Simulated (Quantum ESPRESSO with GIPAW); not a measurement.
# NH4Br: reducing one 1H shielding tensor by hand

A GIPAW calculation (PBEsol, plane-wave PAW, Quantum ESPRESSO with GIPAW in a patched development version; no macroscopic shape term) gives this shielding tensor, in ppm and Cartesian axes, for one H site of NH4Br (atom 5; bound to N; site symmetry m):

```
     23.502        0.000      -11.139
      0.000        5.584        0.000
    -11.333        0.000       12.354
```

The cell is the P4/nmm form of a database entry, atoms relaxed, static and at 0 K.

To turn shieldings into shifts, lines fitted to measured solids are used. 1H: δ = (29.71 − σ) / 1.204, zero at TMS, fitted to 11 measured values, from Ca(BH4)2, Ca(OH)2, CsH2PO4, LiBH4, LiH, MgH2, NaH, NaOH and NH4H2PO4, with a scatter of 0.61 ppm r.m.s., with σ taken with the shape term of a sphere (8.2 ppm here). Kinds of site that fitted badly were split off after the misses were seen, so the scatter is that of the points kept.

**Task.** Find the isotropic shielding, the principal values, span and skew, and the reduced anisotropy and asymmetry, and turn them into shifts.

1. The isotropic value is a third of the trace: (23.502 + 5.584 + 12.354) / 3 = 13.81 ppm.

2. Line positions depend to first order on the symmetric part alone, (σ + σᵀ)/2. The antisymmetric part, at most 0.10 ppm here, drops out. Less the isotropic value, the symmetric part is

```
      9.689        0.000      -11.236
      0.000       -8.229        0.000
    -11.236        0.000       -1.459
```

3. For this traceless matrix D, let p = tr(D²)/6 = 69.37 and q = det(D)/2 = 577.6. With φ = arccos(q / p^(3/2)) / 3 = 0.39°, the eigenvalues are 2√p cos(φ + 120°·m): 16.66, -8.23 and -8.43. So σ11 = 5.39, σ22 = 5.58 and σ33 = 30.47 ppm.

4. Span Ω = σ33 − σ11 = 25.09 ppm. Skew κ = 3(σ_iso − σ22)/Ω = 0.98.

5. In the Haeberlen order, zz is the value farthest from σ_iso (30.47), yy the nearest (5.58). The reduced anisotropy is σ_zz − σ_iso = 16.66 ppm and η = (σ_yy − σ_xx)/(σ_zz − σ_iso) = 0.01.

6. On the shift scale δ = (29.71 − σ − 8.16) / 1.204: δ_iso = 6.42 ppm, δ11 = 13.42, δ22 = 13.26, δ33 = -7.41 ppm. From the shielding alone, a static powder pattern of a rigid site has its edges at δ11 and δ33 and its peak at δ22; dipolar couplings among these abundant spins would blur it. The line's scatter, 0.61 ppm, is the least error to expect on δ_iso. The slope was fitted to isotropic values, so its use on principal values is an assumption. The sphere's term is a rough estimate taken as isotropic; its anisotropy can move the principal values by a few ppm, most in hexagonal and trigonal cells, where this build's susceptibility is unreliable.

Wall times in the study that this comes from, which may hold more runs than are used here (PBEsol, H4BrN, 12 atoms, k-mesh 3×3×4, cutoff 65 Ry), all on 4 MPI ranks of Arm Neoverse V1, shared host:

| program | run | wall time |
| --- | --- | --- |
| Quantum ESPRESSO's pw.x | SCF | 30 s |
| Quantum ESPRESSO's gipaw.x | NMR shieldings | 4.4 min |

Each time is that of one step. Some steps read the files of earlier runs, which need not all be listed here.

[Banner, clock, file and message-heading lines were taken out of the pw.x and gipaw.x logs.]

[Logs are printed without paths, hosts, clocks, repeated set-up lines and the standing remarks that a program may print on its own settings, such as how far it seeks lower states.]

[Hosts, paths, dates, database ids (printed as entryN), source tags and the programs' standing remarks are cut or masked in the printed files.]

[This study's Quantum ESPRESSO runs used a patched development version (8.0dev).]
